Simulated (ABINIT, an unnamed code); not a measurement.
## Mo (Im-3m): electron-phonon coupling

Aim: phonons of metallic Mo (Im-3m) and how strongly they couple to the electrons.

Program: ABINIT 10.8.3. Level of theory: DFT PBE, scalar-relativistic, plane waves, PseudoDojo norm-conserving pseudopotentials. Results are calculated unless marked as measured.

## 1. The starting structure

Symmetry: Im-3m, No. 229, cubic system. The conventional cell has a = 3.147 Å, b = 3.147 Å, c = 3.147 Å, α = 90.00°, β = 90.00°, γ = 90.00°. Nearest to Mo lie 8 Mo at 2.73 Å.

## 2. A first look

A first run with smearing and empty bands tells whether the crystal has a gap, which decides between fixed occupations and smearing later on.

File probe.abi:

```
# ground state
tolvrs 1.0d-08
prtden 1
prtwf 1

# basis, mesh and filling
ecut 36.0
ngkpt 8 8 8
nshiftk 1
shiftk 0.0 0.0 0.0
istwfk *1
occopt 7
tsmear 0.005
nband 13
nstep 100
diemac 9.0
prtebands 0
prtgsr 0

# cell and atoms
acell 5.149947249 5.149947249 5.149947249
rprim 
    -0.5773502692 0.5773502692 0.5773502692
    0.5773502692 -0.5773502692 0.5773502692
    0.5773502692 0.5773502692 -0.5773502692
ntypat 1
znucl 42
natom 1
typat 1
xred 
    0.0 0.0 0.0
pp_dirpath "./pseudo"
pseudos "Mo.upf"
```

Command:

```bash
> OMP_NUM_THREADS=1 mpirun -n 16 abinit probe.abi > probe.log
```

Numbers of over 12 decimals in the logs are rounded to 6 here.

probe.abo, the main output file:

```text
[banners, grids, parts of the stress and lines that vanish by symmetry left out]
- input  file    -> probe.abi
- output file    -> probe.abo
- root for input  files -> probei
[...]
Symmetries : space group Im -3 m (#229); Bravais cI (body-center cubic)
[...]
mpw =        1094          nfft =       27000          nkpt =          29
[...]
== DATASET  1 ==================================================================
[...]
-    --> not optimal distribution: autoparal keyword recommended in input file <--
[...]
cutoff_energies: {ecut:  36.0, pawecutdg:  -1.0, }
[...]
ETOT  1  -70.235672926863    -7.024E+01 1.224E-01 1.016E+02
 ETOT  2  -70.270530204145    -3.486E-02 7.007E-03 3.117E+01
 ETOT  3  -70.277712046980    -7.182E-03 1.444E-02 3.729E-03
 ETOT  4  -70.277715170249    -3.123E-06 6.971E-04 6.747E-05
 ETOT  5  -70.277715185178    -1.493E-08 9.217E-04 1.983E-07
 ETOT  6  -70.277715185210    -3.176E-11 1.326E-04 2.555E-10
 At SCF step    6       vres2   =  2.55E-10 < tolvrs=  1.00E-08 =>converged.
[...]
sigma(1 1)= -1.28347884E-04  sigma(3 2)=  0.00000000E+00
  sigma(2 2)= -1.28347884E-04  sigma(3 1)=  0.00000000E+00
  sigma(3 3)= -1.28347884E-04  sigma(2 1)=  0.00000000E+00
[...]
convergence: {deltae: -3.176E-11, res2:  2.555E-10, residm:  1.326E-04, diffor: null, }
etotal    :  -7.02777152E+01
[...]
sigma(1 1)= -1.28347884E-04  sigma(3 2)=  0.00000000E+00
  sigma(2 2)= -1.28347884E-04  sigma(3 1)=  0.00000000E+00
  sigma(3 3)= -1.28347884E-04  sigma(2 1)=  0.00000000E+00
[...]
- sigma(1 1)= -3.77612512E+00  sigma(3 2)=  0.00000000E+00
- sigma(2 2)= -3.77612512E+00  sigma(3 1)=  0.00000000E+00
- sigma(3 3)= -3.77612512E+00  sigma(2 1)=  0.00000000E+00
[...]
fcart     -0.0000000000E+00 -0.0000000000E+00 -0.0000000000E+00
           strten     -1.2834788396E-04 -1.2834788396E-04 -1.2834788396E-04
================================================================================

[key lines of the parts left out:]
pressure_GPa:   3.7761E+00
```

The job ended after 2.7 s (16 MPI ranks of Arm Neoverse V1, shared host).

Read from the output:

| Quantity | Value |
| --- | --- |
| volume per atom | 15.58 Å³ |
| pressure | 3.776 GPa |
| gap on the k-mesh | 0 eV |

No gap opens on this mesh, so smearing is kept; the printed pressure holds the stress of the finite basis too.

## 3. Relaxation

The harmonic expansion needs vanishing forces, and a free crystal bears no stress, so cell and atoms are brought to rest. Stress is more sensitive to the basis than forces are: the last 3 Ha under the cutoff are smoothed with ecutsm, and the cutoff is raised above that of the later runs.

File relax.abi:

```
# relaxation
ionmov 2
optcell 2
dilatmx 1.08
ntime 40
tolmxf 1.0d-05
tolvrs 1.0d-14
prtwf 0
prtden 0
chksymtnons 0

# basis, mesh and filling
ecut 44.0
ecutsm 3.0
ngkpt 16 16 16
nshiftk 1
shiftk 0.0 0.0 0.0
istwfk *1
occopt 7
tsmear 0.01
nband 13
nstep 100
diemac 1000000.0
prtebands 0
prtgsr 0

# cell and atoms
acell 5.149947249 5.149947249 5.149947249
rprim 
    -0.5773502692 0.5773502692 0.5773502692
    0.5773502692 -0.5773502692 0.5773502692
    0.5773502692 0.5773502692 -0.5773502692
ntypat 1
znucl 42
natom 1
typat 1
xred 
    0.0 0.0 0.0
pp_dirpath "./pseudo"
pseudos "Mo.upf"
```

Command:

```bash
> OMP_NUM_THREADS=1 mpirun -n 16 abinit relax.abi > relax.log
```

relax.abo, the main output file:

```text
[banners, grids, parts of the stress and lines that vanish by symmetry left out]
- input  file    -> relax.abi
- output file    -> relax.abo
- root for input  files -> relaxi
[...]
Symmetries : space group Im -3 m (#229); Bravais cI (body-center cubic)
[...]
mpw =        1886          nfft =       46656          nkpt =         145
[...]
== DATASET  1 ==================================================================
[...]
cutoff_energies: {ecut:  44.0, pawecutdg:  -1.0, }
[...]
ETOT  1  -70.233094341385    -7.023E+01 2.368E-01 1.697E+02
 ETOT  2  -70.274023373361    -4.093E-02 3.277E-02 3.839E+01
 ETOT  3  -70.279083419108    -5.060E-03 4.684E-03 4.001E-03
 ETOT  4  -70.279085298501    -1.879E-06 3.624E-03 1.072E-04
 ETOT  5  -70.279085311614    -1.311E-08 1.335E-03 4.751E-07
[...]
At SCF step    8       vres2   =  2.16E-15 < tolvrs=  1.00E-14 =>converged.
[...]
sigma(1 1)= -1.27335887E-04  sigma(3 2)=  0.00000000E+00
  sigma(2 2)= -1.27335887E-04  sigma(3 1)=  0.00000000E+00
  sigma(3 3)= -1.27335887E-04  sigma(2 1)=  0.00000000E+00
[...]
convergence: {deltae: -1.080E-12, res2:  2.160E-15, residm:  4.220E-04, diffor: null, }
etotal    :  -7.02790853E+01
[...]
ETOT  1  -70.278648167761    -7.028E+01 3.738E-04 4.149E+00
[...]
At SCF step    8       vres2   =  3.33E-16 < tolvrs=  1.00E-14 =>converged.
[...]
sigma(1 1)= -2.32527327E-05  sigma(3 2)=  0.00000000E+00
  sigma(2 2)= -2.32527327E-05  sigma(3 1)=  0.00000000E+00
  sigma(3 3)= -2.32527327E-05  sigma(2 1)=  0.00000000E+00
[...]
convergence: {deltae: -1.677E-12, res2:  3.327E-16, residm:  9.733E-05, diffor: null, }
etotal    :  -7.02791758E+01
[...]
ETOT  1  -70.279151768213    -7.028E+01 5.974E-05 2.135E-01
[...]
At SCF step    7       vres2   =  1.17E-15 < tolvrs=  1.00E-14 =>converged.
[...]
sigma(1 1)= -4.09513856E-07  sigma(3 2)=  0.00000000E+00
  sigma(2 2)= -4.09513856E-07  sigma(3 1)=  0.00000000E+00
  sigma(3 3)= -4.09513856E-07  sigma(2 1)=  0.00000000E+00
[...]
convergence: {deltae: -5.684E-14, res2:  1.170E-15, residm:  1.046E-05, diffor: null, }
etotal    :  -7.02791790E+01
[...]
ETOT  1  -70.279179005481    -7.028E+01 6.321E-06 6.892E-05
[...]
ETOT  5  -70.279179014283    -8.384E-13 2.050E-05 1.358E-13
 ETOT  6  -70.279179014282     1.251E-12 3.606E-06 5.314E-16
 At SCF step    6       vres2   =  5.31E-16 < tolvrs=  1.00E-14 =>converged.
[...]
sigma(1 1)= -1.35175869E-09  sigma(3 2)=  0.00000000E+00
  sigma(2 2)= -1.35175870E-09  sigma(3 1)=  0.00000000E+00
  sigma(3 3)= -1.35175870E-09  sigma(2 1)=  0.00000000E+00
[...]
convergence: {deltae:  1.251E-12, res2:  5.314E-16, residm:  3.606E-06, diffor: null, }
etotal    :  -7.02791790E+01
[...]
At Broyd/MD step   4, gradients are converged :
[...]
sigma(1 1)= -1.35175869E-09  sigma(3 2)=  0.00000000E+00
  sigma(2 2)= -1.35175870E-09  sigma(3 1)=  0.00000000E+00
  sigma(3 3)= -1.35175870E-09  sigma(2 1)=  0.00000000E+00
[...]
- sigma(1 1)= -3.97701139E-05  sigma(3 2)=  0.00000000E+00
- sigma(2 2)= -3.97701141E-05  sigma(3 1)=  0.00000000E+00
- sigma(3 3)= -3.97701140E-05  sigma(2 1)=  0.00000000E+00
[...]
fcart     -0.0000000000E+00 -0.0000000000E+00 -0.0000000000E+00
           strten     -1.3517586946E-09 -1.3517587015E-09 -1.3517586980E-09
================================================================================

[key lines of the parts left out:]
pressure_GPa:   3.9770E-05
Total energy (etotal) [Ha]= -7.02791790142822E+01
```

The job ended after 30 s (16 MPI ranks).

Step by step:

```
step  energy less that of the first step (eV)  largest force (eV/Å)  volume (Å³)
   1                                   0.0000                0.0000        15.58
   2                                  -0.0025                0.0000        15.76
   3                                  -0.0025                0.0000        15.80
   4                                  -0.0025                0.0000        15.80
```

```
conventional cell, symmetrised  before  after  change
                         a (Å)   3.147  3.162  +0.5 %
                         b (Å)   3.147  3.162  +0.5 %
                         c (Å)   3.147  3.162  +0.5 %
              volume (Å³/atom)   15.58  15.80  +1.4 %
```

Final coordinates:

```
Mo
1.0
    -1.58081    1.58081    1.58081
     1.58081   -1.58081    1.58081
     1.58081    1.58081   -1.58081
Mo
1
Direct
  0.00000 0.00000 0.00000
```

Numbers from this step:

```
volume per atom : 15.80 Å³
pressure        : 3.98e-5 GPa
```

The volume changes by +1.4 % in this run and stands +1.4 % from the first cell.

## 4. Ground state

First-order wavefunctions inherit every error of the ground state, hence the very tight tolvrs. Smearing stays on, as the first look found no gap above 0.3 eV.

File gs.abi:

```
# ground state
tolvrs 1.0d-16
prtden 1
prtwf 1

# basis, mesh and filling
ecut 36.0
ngkpt 16 16 16
nshiftk 1
shiftk 0.0 0.0 0.0
istwfk *1
occopt 7
tsmear 0.01
nband 13
nstep 100
diemac 1000000.0
prtebands 0
prtgsr 0

# cell and atoms
acell 5.174157669 5.174157669 5.174157669
rprim 
    -0.5773502692 0.5773502692 0.5773502692
    0.5773502692 -0.5773502692 0.5773502692
    0.5773502692 0.5773502692 -0.5773502692
ntypat 1
znucl 42
natom 1
typat 1
xred 
    0.0 0.0 0.0
pp_dirpath "./pseudo"
pseudos "Mo.upf"
```

Command:

```bash
> OMP_NUM_THREADS=1 mpirun -n 16 abinit gs.abi > gs.log
```

gs.abo, the main output file:

```text
[banners, grids, parts of the stress and lines that vanish by symmetry left out]
- input  file    -> gs.abi
- output file    -> gs.abo
- root for input  files -> gsi
[...]
Symmetries : space group Im -3 m (#229); Bravais cI (body-center cubic)
[...]
mpw =        1144          nfft =       27000          nkpt =         145
[...]
== DATASET  1 ==================================================================
[...]
cutoff_energies: {ecut:  36.0, pawecutdg:  -1.0, }
[...]
ETOT  1  -70.234776864565    -7.023E+01 2.219E-01 1.022E+02
 ETOT  2  -70.273431477991    -3.865E-02 1.403E-02 2.433E+01
 ETOT  3  -70.279042307653    -5.611E-03 4.082E-03 2.354E-03
 ETOT  4  -70.279044082123    -1.774E-06 3.731E-03 8.448E-05
 ETOT  5  -70.279044100380    -1.826E-08 7.055E-04 3.438E-07
 ETOT  6  -70.279044100444    -6.408E-11 8.282E-04 2.178E-10
 ETOT  7  -70.279044100445    -5.258E-13 3.539E-04 8.095E-12
 ETOT  8  -70.279044100446    -1.194E-12 8.400E-04 5.486E-15
 ETOT  9  -70.279044100446     2.416E-13 3.768E-04 1.954E-18
 At SCF step    9       vres2   =  1.95E-18 < tolvrs=  1.00E-16 =>converged.
[...]
sigma(1 1)=  1.92602999E-05  sigma(3 2)=  0.00000000E+00
  sigma(2 2)=  1.92602999E-05  sigma(3 1)=  0.00000000E+00
  sigma(3 3)=  1.92602999E-05  sigma(2 1)=  0.00000000E+00
[...]
convergence: {deltae:  2.416E-13, res2:  1.954E-18, residm:  3.768E-04, diffor: null, }
etotal    :  -7.02790441E+01
[...]
sigma(1 1)=  1.92602999E-05  sigma(3 2)=  0.00000000E+00
  sigma(2 2)=  1.92602999E-05  sigma(3 1)=  0.00000000E+00
  sigma(3 3)=  1.92602999E-05  sigma(2 1)=  0.00000000E+00
[...]
- sigma(1 1)=  5.66657587E-01  sigma(3 2)=  0.00000000E+00
- sigma(2 2)=  5.66657587E-01  sigma(3 1)=  0.00000000E+00
- sigma(3 3)=  5.66657587E-01  sigma(2 1)=  0.00000000E+00
[...]
fcart     -0.0000000000E+00 -0.0000000000E+00 -0.0000000000E+00
           strten      1.9260299919E-05  1.9260299919E-05  1.9260299919E-05
================================================================================

[key lines of the parts left out:]
pressure_GPa:  -5.6666E-01
```

It took 7.1 s on 16 MPI ranks.

Numbers from this step:

```yaml
pressure: -0.5667 GPa
```

The cell stands at -0.57 GPa: the relaxation ran with a smoothed and higher cutoff, and the difference is a stress of the finite basis.

(Part 1 of 6 ends here.)

[Host names and launcher messages were left out of these logs when they were recorded.]

[Logs are printed without paths, hosts, clocks, repeated set-up lines and the standing remarks that a program may print on its own settings, such as how far it seeks lower states.]

[Hosts, paths, dates, database ids (printed as entryN), source tags and the programs' standing remarks are cut or masked in the printed files.]
